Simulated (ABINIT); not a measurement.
Two runs on LiNbO3 (R3c).

```
Li Nb O
1.0
     2.57580    1.48714    4.62300
    -2.57580    1.48714    4.62300
     0.00000   -2.97428    4.62300
Li Nb O
2 2 6
Direct
  0.28150 0.28150 0.28150
  0.78150 0.78150 0.78150
  0.00006 0.00006 0.00006
  0.50006 0.50006 0.50006
  0.11231 0.35836 0.71959
  0.71959 0.11231 0.35836
  0.35836 0.71959 0.11231
  0.21959 0.85836 0.61231
  0.85836 0.61231 0.21959
  0.61231 0.21959 0.85836
```

The cell and positions come from the Crystallography Open Database and are kept as given unless a step says otherwise.

The first (ABINIT, G0W0 on PBE, norm-conserving files, 2×2×2 mesh, 200 bands, screening to 106.1 eV, Godby-Needs plasmon pole) moved the gap on the mesh from 3.62 eV to 5.07 eV.

Question: What gap does the second give (ABINIT, G0W0 on PBE, norm-conserving files, 2×2×2 mesh, 200 bands, screening to 106.1 eV, contour deformation)?

5.04 eV, that is −0.03 eV from the first. These two treatments agree here; that need not hold for other pole counts or grids.

The 2×2×2 mesh is coarse for this cell, which bears on the long-range parts of exchange and screening.

The many-body steps are scalar-relativistic: spin-orbit coupling is not in them.

Measured cost of this study's runs, whether or not they are used above (ABINIT, PBE, LiNbO3, 10 atoms, cutoff 37 Ha), all on 4 MPI ranks of Arm Neoverse V1, shared host:

| run | k-mesh | bands | screening cutoff | frequencies | wall time |
| --- | --- | --- | --- | --- | --- |
| SCF | 4×4×4 | – | – | – | 93 s |
| states at fixed density | 2×2×2 | 220 | – | – | 89 s |
| screening | 2×2×2 | 200 | 3.9 Ha | plasmon pole | 74 s |
| G0W0 self-energy | 2×2×2 | 200 | 3.9 Ha | plasmon pole | 1.9 min |
| screening | 2×2×2 | 200 | 3.9 Ha | – | 87 s |
| G0W0 self-energy | 2×2×2 | 200 | 3.9 Ha | contour deformation | 74 s |

Each time is that of one step. Some steps read the files of earlier runs, which need not all be listed here.

[Paths, hosts, dates, memory and timing lines, banners, echoed tables and standing remarks are left out of the program output.]

[Logs are printed without paths, hosts, clocks, repeated set-up lines and the standing remarks that a program may print on its own settings, such as how far it seeks lower states.]

[Runs of the session that timed out or met a known fault of the program may be left out.]

[Hosts, paths, dates, database ids (printed as entryN), source tags and the programs' standing remarks are cut or masked in the printed files.]

[G0W0 gaps are taken among the corrected bands and points alone; a level outside them can change the order at an edge.]

[Where the unnamed code stands beside ABINIT at settings called matched, ABINIT's density can come from a denser mesh and the files from another edition; pairs whose starting gaps differed by over 0.03 eV were left out, so agreement reads better than it is.]
